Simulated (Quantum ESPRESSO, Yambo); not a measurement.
An input for Yambo 5.3.0 (CsI (Pm-3m)):

```
HF_and_locXC
gw0
dyson
ppa
em1d
rim_cut
RandQpts= 1000000
RandGvec= 1 RL
EXXRLvcs= 76 Ry
VXCRLvcs= 304 Ry
Chimod= "HARTREE"
% BndsRnXp
 1 | 117 |
%
NGsBlkXp= 4.5 Ry
% LongDrXp
 1 | 1 | 1 |
%
% GbndRnge
 1 | 117 |
%
DysSolver= "n"
ExtendOut
PPAPntXp= 27.21138 eV
% QPkrange
 6 | 6 | 16 | 19 |
 1 | 1 | 16 | 19 |
%
```

```sh
OMP_NUM_THREADS=1 mpirun -n 8 yambo -F gw7.in -J gw7 -C gw7 > gw7.log
```

The stored states that it reads are on a 4×4×4 mesh. It takes space group Pm-3m (No. 221, cubic). Conventional cell: a = 4.567 Å, b = 4.567 Å, c = 4.567 Å, α = 90.00°, β = 90.00°, γ = 90.00°. Nearest to Cs lie 8 I at 3.95 Å. Nearest to I lie 8 Cs at 3.95 Å. Farther neighbours and most contacts between anions are not listed.

Estimate wall time and host memory on 8 MPI ranks of Arm Neoverse V1, shared host.

It took 53 s; on shared hardware allow 26 s to 1.8 min. Peak host memory was 3.7 GiB.

The screening grows as filled bands × empty bands × pairs of k points, times the square of the screening basis for the matrix.

[Paths, hosts, dates, memory and timing lines, banners, echoed tables and standing remarks are left out of the program output.]

[Logs are printed without paths, hosts, clocks, repeated set-up lines and the standing remarks that a program may print on its own settings, such as how far it seeks lower states.]

[Runs of the session that timed out or met a known fault of the program may be left out.]

[Hosts, paths, dates, database ids (printed as entryN), source tags and the programs' standing remarks are cut or masked in the printed files.]

[This study's Quantum ESPRESSO runs used version 7.5.]
